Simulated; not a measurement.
**V_B (−1) in a 36-atom cell of BP (F-43m)**

Wanted: the geometry of V_B at charge −1 in BP (F-43m), and the states that it brings. We take a cell of 36 host atoms with 1 B taken out.

Calculated with an electronic-structure code; plane-wave PAW DFT, r2SCAN; relaxation and single points of a defect supercell at fixed charge in a uniform background.

## 1. Set-up

The cell holds 35 atoms: 17 B and 18 P. Cell: a = 6.415 Å, b = 9.623 Å, c = 9.623 Å, α = 60.0°, β = 60.0°, γ = 60.0°. It derives from BP (space group F-43m). Nearest the centre at fractional (0.500, 0.333, 0.667): P4 at 1.96 Å, P22 at 1.96 Å, P6 at 1.96 Å, P10 at 1.96 Å, B9 at 3.21 Å, B11 at 3.21 Å, B32 at 3.21 Å, B5 at 3.21 Å. The cell carries charge −1.

As a file:

```xyz
35
Lattice="0.0000 4.5364 4.5364 6.8046 0.0000 6.8046 6.8046 6.8046 0.0000" Properties=species:S:1:pos:R:3 pbc="T T T"
B     0.0000    0.0000    0.0000
P     3.4023    3.4023    3.4023
B     2.2682    2.2682    0.0000
P     5.6705    5.6705    3.4023
B     4.5364    4.5364    0.0000
P     7.9386    7.9386    3.4023
B     2.2682    0.0000    2.2682
P     5.6705    3.4023    5.6705
B     4.5364    2.2682    2.2682
P     7.9386    5.6705    5.6705
B     6.8046    4.5364    2.2682
P    10.2068    7.9386    5.6705
B     4.5364    0.0000    4.5364
P     7.9386    3.4023    7.9386
B     6.8046    2.2682    4.5364
P    10.2068    5.6705    7.9386
B     9.0727    4.5364    4.5364
P    12.4750    7.9386    7.9386
B     0.0000    2.2682    2.2682
P     3.4023    5.6705    5.6705
B     2.2682    4.5364    2.2682
P     5.6705    7.9386    5.6705
B     4.5364    6.8046    2.2682
P     7.9386   10.2068    5.6705
B     2.2682    2.2682    4.5364
P     5.6705    5.6705    7.9386
B     4.5364    4.5364    4.5364
P     7.9386    7.9386    7.9386
P    10.2068   10.2068    7.9386
B     4.5364    2.2682    6.8046
P     7.9386    5.6705   10.2068
B     6.8046    4.5364    6.8046
P    10.2068    7.9386   10.2068
B     9.0727    6.8046    6.8046
P    12.4750   10.2068   10.2068
```

Screening for the image-charge correction: ε∞ = 9.31, ε0 = 9.42, computed on the host (DFPT, PBEsol, on the r2SCAN cell), and a cell off the functional's own equilibrium shifts the ionic part.

The cell's shortest repeat is 6.4 Å.

The run is spin-polarised, with the moment locked to 2 μB.

## 2. Geometry, r2SCAN

Each atom starts 0.05 Å or so off its site in a random direction: a symmetric start keeps its symmetry, and would miss off-centre moves and Jahn–Teller distortions. Forces are taken at one point at (¼, ¼, ¼). The cell holds 1 electron more than the neutral one, with a uniform background that keeps it neutral on the whole. The moment is locked at 2 μB to get this spin state; other moments, where tried, are runs of their own.

File qm1_M2.relax/input.yaml:

```yaml
crystal:
  lattice:
    - [0.0, 2.26818541, 2.26818541]
    - [2.26818541, 0.0, 2.26818541]
    - [2.26818541, 2.26818541, 0.0]
  atoms:
    - { symbol: B, position: [0.0, 0.0, 0.0] }
    - { symbol: P, position: [0.75, 0.75, 0.75] }
  supercell: [2, 3, 3]
  defects: [{ vacancy: 28 }]
total_charge: -1
basis:
  ecutwfc: 500
  xc_grid: 2
hamiltonian:
  xc: r2scan
  pseudopotentials: { kind: paw, paw: { folder: soft_1 } }
kpoints:
  mp_grid: { grid: [1, 1, 1], shift: [0.25, 0.25, 0.25] }
magnetization:
  spin_polarized: true
  initial_magnetization: 2
  spin_locking: { lock_magnetization: hard }
scf:
  occupations: { method: fixed }
  max_iter: 80
output:
  forces: true
  charged_corrections: { epsilon: 9.31, static_epsilon: 9.42 }
relax:
  f_tol: 0.02
  max_steps: 80
  random_displacement: { amplitude: 0.05, seed: 4730 }
checkpoint:
  write: "../qm1_M2.relax.run"
  compress: false
  write_wavefunctions: true
  write_every: 100000
```

Run with:

```sh
$ dft run input.yaml --threads 4 --pin off --max-ram 7536MiB --backend cpu --events-out ev --progress --plain --runs-dir out
```

Numbers of over 12 decimals in the logs are rounded to 6 here.

Output:

```text
[... repeated set-up lines and file paths are left out, and long positions are rounded to six places ...]
Warning: This run holds its total moment fixed (magnetization.spin_locking.lock_magnetization: hard) and mixes its density by anderson or broyden (scf.mixing.algorithm, typed or taken by auto). [...]
Engine: dft, x86_64-unknown-linux-gnu
Pseudopotentials: kind: paw
Pseudopotential: B, paw, valence charge 3, recommended cutoff 500 eV (meta_gga), soft_1/B.paw
Pseudopotential: P, paw, valence charge 5, recommended cutoff 500 eV (meta_gga), soft_1/P.paw
Functional definition: r2SCAN
  parameter k0 = 0.174
  parameter k1 = 0.065
  parameter a1 = 4.9479
  exchange = r2scan_x(k0 = k0, k1 = k1, a1 = a1)
  correlation = r2scan_c
Crystal: 35 atoms, lattice volume = 420.086 Å³
Basis set: ecut = 500 eV, 10687 PW (Γ), exchange–correlation on 96×144×144 points (8 copies of the dense FFT grid, shifted against one another)
Bands: 107, of which v1, the nominal top of the filled ones, is band 71 counted from 1 (70 counted from 0)
Symmetry: 1 space group operations
k-points: 1
Non-local potential: B, projectors of the file, l = 0: 2, l = 1: 2, l = 2: 1
Non-local potential: P, projectors of the file, l = 0: 2, l = 1: 2, l = 2: 1
PAW form: soft (Blöchl's): semilocal exchange-correlation on the pseudo side does not see the compensation charge
PAW frozen core: B, regenerated for the run's functional (the file was generated under x = pbe(κ = 0.804, μ = 0.219515), c = pbe(β = 0.066725))
PAW frozen core: P, regenerated for the run's functional (the file was generated under x = pbe(κ = 0.804, μ = 0.219515), c = pbe(β = 0.066725))
PAW one-centre angular grid: B, 302 points (default); XC on 223 of its mesh's 2233 points in the sphere
PAW one-centre angular grid: P, 302 points (default); XC on 160 Gauss nodes
Initial density: superposition of atomic densities (chi_scale 0.1, normalization cell)
Starting moments: Σ|m| = 2 μB on 35 of 35 sites
Initial wavefunctions: pseudopotential atomic-orbital guess
Functional: x = r2scan, c = r2scan; τ floored in thin density (d = 2e-4 eV/Å³)
SCF iter   1: F=—  HF=-16334.199018 eV  |F-HF|=—  |Δ(HF+E_count)|=         —  Δρ=4.17e-2 (↑4.13e-2 ↓4.17e-2)  dr2=3.07e1  dr2_τ=9.30e-1  dr2_m=1.17e-1  M=2.000 μB ∫|m|=2.006 μB  β_m=1.20  ethr=3.10e-3  ⟨swp⟩=6.0  Hψ=806  notcnv=0  defer=66
preconditioner: auto → Resta (q_TF=auto, 2.277 Å⁻¹)  ε∞=4.5  [insulator: Δε(μ)=0.255 eV  Ē_g=11.471 eV  n_scr=82 (ndim 8)  ℏωp=21.6 eV  f_vac=0.000  ε∞_Penn≈4.5]
spin=Collinear: Resta preconditioning applied to the charge; magnetization (m = ρ↑ − ρ↓) channel mixes plain (no charge-response kernel on spin).
SCF iter   2: F=—  HF=-16330.560898 eV  |F-HF|=—  |Δ(HF+E_count)|=    3.64e0  Δρ=2.84e-2 (↑2.84e-2 ↓2.84e-2)  dr2=1.37e1  dr2_τ=2.95e-2  dr2_m=1.96e-3  M=2.000 μB ∫|m|=2.127 μB  β_m=1.20  ethr=3.10e-3  ⟨swp⟩=2.5  Hψ=348  notcnv=0  defer=66  κ⁻¹=1.0e0(r=1)
SCF iter   3: F=—  HF=-16328.533955 eV  |F-HF|=—  |Δ(HF+E_count)|=    2.03e0  Δρ=1.05e-2 (↑1.03e-2 ↓1.05e-2)  dr2=1.64e0  dr2_τ=6.66e-3  dr2_m=2.02e-3  M=2.000 μB ∫|m|=2.205 μB  β_m=1.20  ethr=3.10e-3  ⟨swp⟩=2.5  Hψ=307  notcnv=0  defer=66  κ⁻¹=7.1e-2(r=2)
SCF iter   4: F=—  HF=-16328.491261 eV  |F-HF|=—  |Δ(HF+E_count)|=   4.27e-2  Δρ=5.13e-3 (↑5.08e-3 ↓5.13e-3)  dr2=4.56e-1  dr2_τ=1.36e-3  dr2_m=2.58e-4  M=2.000 μB ∫|m|=2.181 μB  β_m=1.20  ethr=1.15e-3  ⟨swp⟩=3.0  Hψ=332  notcnv=0  defer=68  κ⁻¹=7.4e-3(r=3)
SCF iter   5: F=—  HF=-16328.472801 eV  |F-HF|=—  |Δ(HF+E_count)|=   1.85e-2  Δρ=1.14e-3 (↑9.70e-4 ↓1.14e-3)  dr2=1.25e-2  dr2_τ=2.52e-4  dr2_m=9.40e-4  M=2.000 μB ∫|m|=2.149 μB  β_m=1.20  ethr=3.21e-4  ⟨swp⟩=2.5  Hψ=285  notcnv=0  defer=68  κ⁻¹=4.2e-4(r=4)
SCF iter   6: F=—  HF=-16328.479381 eV  |F-HF|=—  |Δ(HF+E_count)|=   6.58e-3  Δρ=9.19e-4 (↑7.25e-4 ↓9.19e-4)  dr2=9.86e-3  dr2_τ=1.31e-4  dr2_m=2.32e-4  M=2.000 μB ∫|m|=2.163 μB  β_m=1.20  ethr=8.81e-6  ⟨swp⟩=3.0  Hψ=287  notcnv=0  defer=68  κ⁻¹=1.5e-4(r=5)
SCF iter   7: F=—  HF=-16328.480879 eV  |F-HF|=—  |Δ(HF+E_count)|=   1.50e-3  Δρ=7.09e-4 (↑5.51e-4 ↓7.09e-4)  dr2=7.01e-3  dr2_τ=6.03e-5  dr2_m=7.16e-5  M=2.000 μB ∫|m|=2.164 μB  β_m=1.20  ethr=6.94e-6  ⟨swp⟩=3.0  Hψ=299  notcnv=0  defer=68  κ⁻¹=3.1e-5(r=6)
SCF iter   8: F=—  HF=-16328.481072 eV  |F-HF|=—  |Δ(HF+E_count)|=   1.93e-4  Δρ=2.47e-4 (↑2.47e-4 ↓2.02e-4)  dr2=4.08e-4  dr2_τ=1.02e-5  dr2_m=7.44e-5  M=2.000 μB ∫|m|=2.158 μB  β_m=1.20  ethr=4.94e-6  ⟨swp⟩=3.0  Hψ=297  notcnv=0  defer=68  κ⁻¹=1.1e-5(r=7)
SCF iter   9: F=—  HF=-16328.481612 eV  |F-HF|=—  |Δ(HF+E_count)|=   5.39e-4  Δρ=2.53e-4 (↑1.26e-4 ↓2.53e-4)  dr2=6.25e-4  dr2_τ=4.89e-6  dr2_m=6.61e-5  M=2.000 μB ∫|m|=2.161 μB  β_m=1.20  ethr=2.88e-7  ⟨swp⟩=3.0  Hψ=302  notcnv=0  defer=68  κ⁻¹=3.7e-6(r=8)
SCF iter  10: F=—  HF=-16328.481765 eV  |F-HF|=—  |Δ(HF+E_count)|=   1.53e-4  Δρ=1.68e-4 (↑9.57e-5 ↓1.68e-4)  dr2=2.85e-4  dr2_τ=2.31e-6  dr2_m=2.31e-5  M=2.000 μB ∫|m|=2.162 μB  β_m=1.20  ethr=2.88e-7  ⟨swp⟩=3.0  Hψ=290  notcnv=0  defer=68  κ⁻¹=2.4e-6(r=8)
SCF iter  11: F=—  HF=-16328.481845 eV  |F-HF|=—  |Δ(HF+E_count)|=   7.96e-5  Δρ=5.52e-5 (↑5.18e-5 ↓5.52e-5)  dr2=3.54e-5  dr2_τ=3.42e-7  dr2_m=6.99e-7  M=2.000 μB ∫|m|=2.162 μB  β_m=1.20  ethr=2.01e-7  ⟨swp⟩=3.5  Hψ=319  notcnv=0  defer=68  κ⁻¹=8.3e-6(r=8)
SCF iter  12: F=—  HF=-16328.481860 eV  |F-HF|=—  |Δ(HF+E_count)|=   1.49e-5  Δρ=1.57e-5 (↑1.51e-5 ↓1.57e-5)  dr2=3.13e-6  dr2_τ=6.86e-8  dr2_m=2.35e-7  M=2.000 μB ∫|m|=2.162 μB  β_m=1.20  ethr=7.04e-9  ⟨swp⟩=5.5  Hψ=688  notcnv=0  κ⁻¹=6.6e-6(r=8)
SCF iter  13: F=—  HF=-16328.481860 eV  |F-HF|=—  |Δ(HF+E_count)|=   5.42e-7  Δρ=1.10e-5 (↑7.48e-6 ↓1.10e-5)  dr2=1.64e-6  dr2_τ=2.17e-8  dr2_m=9.00e-8  M=2.000 μB ∫|m|=2.162 μB  β_m=1.20  ethr=2.20e-9  ⟨swp⟩=4.0  Hψ=510  notcnv=0  κ⁻¹=6.1e-5(r=8)
SCF iter  14: F=-16328.481860 eV  HF=-16328.481860 eV  |F-HF|=2.19e-7  |Δ(HF+E_count)|=   1.05e-7  Δρ=5.95e-6 (↑3.89e-6 ↓5.95e-6)  dr2=3.78e-7  dr2_τ=7.82e-9  dr2_m=3.29e-8  M=2.000 μB ∫|m|=2.162 μB  ethr=1.16e-9  ⟨swp⟩=4.5  Hψ=515  notcnv=0
SCF 1 converged in 14 iterations: F = -16328.481860 eV  dr2 = 3.78e-7
  greatest PAW one-centre occupation: 0.791 electrons in one spin orbital (limit 2), on the P atom at site 21 (counted from 0), in its partial waves of l = 0
relax step   1: F+E_penalty+E_count = -16328.48186006 eV  Δ(F+E_penalty+E_count) = +0.000e0 eV  max|allowed force component| = 1.765e0 eV/Å  Δτ_max = 0.0000 Å  (14 SCF iters, dr2 threshold 1.00e-5 eV, accepted)
[... the SCF cycles and remarks between the steps are left out from here to the last step ...]
[...]
iter 1 solved again at ethr=3.55e-12 eV; its pass at ethr=3.10e-3 eV (dr2=5.04e-9 eV) is discarded
SCF iter   1: F=—  HF=-16329.420118 eV  |F-HF|=—  |Δ(HF+E_count)|=         —  Δρ=5.63e-7 (↑5.63e-7 ↓5.60e-7)  dr2=5.03e-9  dr2_τ=4.01e-11  dr2_m=9.93e-11  M=2.000 μB ∫|m|=2.165 μB  β_m=1.20  ethr=3.55e-12  ⟨swp⟩=1.0  Hψ=602  notcnv=0
SCF iter   2: F=-16329.420118 eV  HF=-16329.420118 eV  |F-HF|=1.07e-9  |Δ(HF+E_count)|=   1.27e-9  Δρ=4.22e-7 (↑4.12e-7 ↓4.22e-7)  dr2=2.91e-9  dr2_τ=1.42e-11  dr2_m=2.09e-11  M=2.000 μB ∫|m|=2.165 μB  ethr=3.55e-12  ⟨swp⟩=3.0  Hψ=367  notcnv=0
SCF 6 converged in 2 iterations: F = -16329.420118 eV  dr2 = 2.91e-9
NSCF: frozen V_eff on 1 k-points
the band table was solved once a step of the walk had ended and its energy, with any forces and stress, was formed, with the checks that follow a solve (884 applications of the Hamiltonian). They found nothing against the state; [...]
SCF converged after 2 iterations
Stability not checked: this state was not tested for a lower state beside it, because the mixer in use, unlike msr1, does not test its closes by its own steps (another_mixer; see scf.mixing.algorithm and scf.lower_state_search)
Magnetization: 2.0000 μB (72.0000 up, 70.0000 down)
Absolute magnetization: 2.1679 μB (∫|ρ↑−ρ↓|, with the PAW one-centre terms)
Spin contamination: 0.0108 ħ² per cell (⟨S²⟩ above its minimum at these occupations)
Per-site moments (μB) at R_I (Å): [(-0.00109647, 0.805803), (0.030338, 0.800713), (-0.00200345, 0.807023), [... 32 left out ...]
Free energy (F): -16329.420118 eV
Harris-Foulkes:  -16329.420118 eV  (|F-HF|=1.07e-9)
Internal energy: -16329.420118 eV  (E = F + TS)
E sigma→0 (E₀):  -16329.420118 eV
Fermi energy:    9.561149 (↑ 9.561149, ↓ 9.395374) eV
--- Per-component energies (eV) ---
  E_band       = 315.377541
  E_kinetic    = 2133.761336
  E_local      = -1139.613487  (includes V_loc(G=0)·N_el)
  E_nonlocal   = 695.470303
  E_hartree    = 325.040905
  E_xc         = -1801.521800
  E_vxc        = -1929.600612  (∫ρ·V_xc dr)
  E_paw        = -11542.608743  (= ΣΔE_a)
  E_vpaw       = -182.449459  (= ΣTr[D̂ρ^β])
  E_aug_tail   = 0.000005  (compensation charges beyond the density's cutoff)
  E_vtau       = 87.727512  (kinetic-family band-sum trace: ∫τ·v_τ [+ j·A + Jᵃ·Aᵃ] dr)
  E_ewald      = -4997.999959
  E_core_change = -1.948678  (= ΣΔE_core)
  E_smearing   = -0.000000  (= −TS)
  E_closure    = 0.000000  (closes the sum)
  E_deformation_potential = -15.923105  (in the stress; not in F)
  Σ components = -16329.420118   (vs F -16329.420118, Δ=0.00e0)
--- Forces (eV/Å), atoms counted from 1 ---
  atom   1  B      0.00259875     0.00015470     0.00050014
  atom   2  P      0.00183888     0.01074980    -0.00309195
  atom   3  B      0.00033260    -0.00240410     0.00038862
  atom   4  P      0.00275013     0.01342552     0.01439829
  atom   5  B     -0.00019264    -0.00046932    -0.00306452
  atom   6  P      0.00004531     0.00967658     0.00558727
  atom   7  B     -0.00218328    -0.00661326     0.00079051
  atom   8  P     -0.00326385    -0.00153870    -0.00286742
  atom   9  B      0.00044661    -0.01171195    -0.00065934
  atom  10  P     -0.00093535     0.00476302     0.01742504
  atom  11  B     -0.01030595    -0.01070513    -0.00744389
  atom  12  P     -0.00646969    -0.00148653    -0.00188382
  atom  13  B      0.00540677     0.00399072     0.00335720
  atom  14  P      0.00825146    -0.00095091     0.00363639
  atom  15  B      0.00217617     0.00066102     0.00091442
  atom  16  P      0.00147174    -0.00146651     0.01033242
  atom  17  B     -0.00156991    -0.00002240    -0.00605215
  atom  18  P     -0.00047510    -0.00500178     0.00256679
  atom  19  B      0.00590504     0.00056163    -0.00315018
  atom  20  P     -0.00084723     0.01102585     0.00145685
  atom  21  B     -0.00201667    -0.00095390    -0.00058171
  atom  22  P      0.01089936    -0.00636984     0.00355114
  atom  23  B     -0.00695686    -0.00411350    -0.00732249
  atom  24  P      0.00095772     0.00825235     0.00100034
  atom  25  B      0.00462064    -0.00618022    -0.00419464
  atom  26  P     -0.00124579     0.00887741    -0.00723512
  atom  27  B     -0.00781587    -0.00699278    -0.00729480
  atom  28  P     -0.00250647    -0.00604229     0.00057535
  atom  29  P     -0.00663431     0.00173739    -0.00503991
  atom  30  B      0.00072837     0.00092294     0.00266761
  atom  31  P      0.00313334     0.00166562    -0.00456202
  atom  32  B      0.00553437     0.00153325     0.00040673
  atom  33  P     -0.00512214    -0.00354364     0.00474767
  atom  34  B      0.00167529    -0.00031755    -0.00555859
  atom  35  P     -0.00514310     0.00219788    -0.00128827
  max |Σ_I F_I| component: 4.91e-3 eV/Å
--- Charged-cell corrections in eV (Makov–Payne, q = -1.000 e, ε = 9.420) ---
  F (periodic)     = -16329.420118  (uncorrected; the corrections below are reported, never added to it)
  E_corr1          = +0.286189  (monopole, q²α_M/2εL)
  F Makov-Payne    = -16329.133929  (F + E_corr1; no measured alignment; for a localised charge, not one spread in a band: unchecked)
  no potential alignment in this run, which stands beside a crystal: run the host's input off dft write-host-input, and read the two finished runs by dft place-levels (neither reads a slab, a wire or a sheet, whose cell leaves a vacuum)
--- Band table (eV) ---
  k-point 0 ↑: bands = ["-7.0967", "-5.5143", "-5.3085", "-5.2596", [... 99 left out ...] "14.9266", "14.9728", "15.0383", "15.1057"]
  k-point 0 ↓: bands = ["-7.0467", "-5.4620", "-5.2613", "-5.2312", [... 99 left out ...] "15.0316", "15.0483", "15.1440", "15.1721"]
--- Relaxed structure (5 steps of the walk, 5 accepted, 0 SCFs on fresh bases) ---
  F+E_penalty+E_count = -16329.42011807 eV   max|allowed force component| = 1.733e-2 eV/Å
  atoms:
    - { symbol: B, position: [-0.004455, 0.002165, 0.001639] }
    - { symbol: P, position: [0.373519, 0.250476, 0.249374] }
    - { symbol: B, position: [-0.004787, 0.001472, 0.335458] }
    - { symbol: P, position: [0.382048, 0.248768, 0.582786] }
    - { symbol: B, position: [-0.004785, 0.001947, 0.667975] }
    - { symbol: P, position: [0.373726, 0.253435, 0.916184] }
    - { symbol: B, position: [-0.001246, 0.334245, 0.002234] }
    - { symbol: P, position: [0.373018, 0.581591, 0.251929] }
    - { symbol: B, position: [-0.004747, 0.333971, 0.335955] }
    - { symbol: P, position: [0.373742, 0.582099, 0.587480] }
    - { symbol: B, position: [-0.001179, 0.334680, 0.668677] }
    - { symbol: P, position: [0.373808, 0.583126, 0.917081] }
    - { symbol: B, position: [-0.004146, 0.668244, 0.002152] }
    - { symbol: P, position: [0.372234, 0.916474, 0.250504] }
    - { symbol: B, position: [-0.004479, 0.667694, 0.336116] }
    - { symbol: P, position: [0.373510, 0.915400, 0.584438] }
    - { symbol: B, position: [-0.001215, 0.668277, 0.668197] }
    - { symbol: P, position: [0.373039, 0.917901, 0.915587] }
    - { symbol: B, position: [0.495405, 0.003679, -0.000476] }
    - { symbol: P, position: [0.871086, 0.250473, 0.251382] }
    - { symbol: B, position: [0.494483, 0.001372, 0.335340] }
    - { symbol: P, position: [0.876771, 0.250064, 0.584112] }
    - { symbol: B, position: [0.492454, 0.002888, 0.665995] }
    - { symbol: P, position: [0.874512, 0.250772, 0.916822] }
    - { symbol: B, position: [0.494897, 0.334183, 0.002330] }
    - { symbol: P, position: [0.872259, 0.582907, 0.251328] }
    - { symbol: B, position: [0.492460, 0.332019, 0.336892] }
    - { symbol: P, position: [0.874558, 0.582870, 0.584741] }
    - { symbol: P, position: [0.872713, 0.583620, 0.917532] }
    - { symbol: B, position: [0.494753, 0.668603, 0.002623] }
    - { symbol: P, position: [0.872529, 0.916626, 0.250552] }
    - { symbol: B, position: [0.495383, 0.665530, 0.337677] }
    - { symbol: P, position: [0.871110, 0.917422, 0.584452] }
    - { symbol: B, position: [0.494872, 0.668375, 0.668143] }
    - { symbol: P, position: [0.872244, 0.917443, 0.916833] }
```

Wall time 20 s (4 threads of AMD EPYC 9B45 (Zen 5), shared host); peak memory 1.2 GiB; 77 s of CPU time.

Relaxation path:

```
step  energy less that of the first step (eV)  largest force component (eV/Å)
   1                                   0.0000                          1.7649
   2                                  -0.7003                          0.8868
   3                                  -0.9221                          0.2193
   4                                  -0.9378                          0.0343
   5                                  -0.9383                          0.0173
```

The atoms that moved most (Å, from the sites as typed, ahead of the random displacement, the mean shift of all atoms taken out):

```
atom      dx      dy      dz  length
  P4  -0.026   0.032   0.032   0.052
 B23   0.001  -0.035  -0.006   0.036
 B27   0.001  -0.006  -0.035   0.035
 P10   0.006   0.026  -0.006   0.028
  P6   0.006  -0.005   0.026   0.027
 P22  -0.008   0.017   0.017   0.025
 B32   0.008   0.012  -0.020   0.025
 B19   0.008  -0.020   0.012   0.025
```

The relaxed structure:

```xyz
35
Lattice="0.0000 4.5364 4.5364 6.8046 0.0000 6.8046 6.8046 6.8046 0.0000" Properties=species:S:1:pos:R:3 pbc="T T T"
B     0.0259   -0.0091   -0.0055
P     3.4013    3.3913    3.3988
B     2.2927    2.2609   -0.0117
P     5.6584    5.6987    3.4259
B     4.5585    4.5236   -0.0085
P     7.9587    7.9296    3.4199
B     2.2896    0.0095    2.2687
P     5.6717    3.4064    5.6496
B     4.5585    2.2645    2.2510
P     7.9585    5.6930    5.6564
B     6.8274    4.5447    2.2720
P    10.2082    7.9361    5.6636
B     4.5617   -0.0042    4.5283
P     7.9408    3.3932    7.9248
B     6.8305    2.2668    4.5230
P    10.2057    5.6712    7.9233
B     9.0941    4.5413    4.5418
P    12.4761    7.9224    7.9382
B     0.0218    2.2441    2.2724
P     3.4149    5.6621    5.6559
B     2.2912    4.5250    2.2525
P     5.6762    7.9520    5.6789
B     4.5515    6.7658    2.2536
P     7.9450   10.2057    5.6735
B     2.2898    2.2609    4.5190
P     5.6766    5.6671    7.9233
B     4.5516    4.5264    4.4932
P     7.9451    7.9462    7.9335
P    10.2147   10.2023    7.9302
B     4.5674    2.2622    6.7939
P     7.9421    5.6630   10.1953
B     6.8264    4.5450    6.7759
P    10.2196    7.9286   10.1943
B     9.0944    6.7913    6.7929
P    12.4814   10.1955   10.1996
```

The largest force component ends at 0.0173 eV/Å, within the tolerance of 0.02 eV/Å. The energy fell by 0.94 eV, counted from the randomly displaced start.

The atoms nearest to the centre after the run:

```
atom  distance (Å)
  P4         1.942
 P10         1.955
  P6         1.961
 P22         1.974
  B9         3.180
 B32         3.181
  B5         3.183
 B19         3.188
 B11         3.199
 B27         3.204
 B23         3.208
 B34         3.215
 B25         3.218
 B17         3.219
  B7         3.222
```

(Continued in part 2 of 2.)

[Logs are printed without paths, hosts, clocks, repeated set-up lines and the standing remarks that a program may print on its own settings, such as how far it seeks lower states.]

[Hosts, paths, dates, database ids (printed as entryN), source tags and the programs' standing remarks are cut or masked in the printed files.]

[A defect's name tells the site on which it was built; relaxed atoms can leave that site.]

[For some hosts the program warned that the k-mesh of the response run may be too coarse for force constants and the static dielectric constant; such warnings are not shown here.]
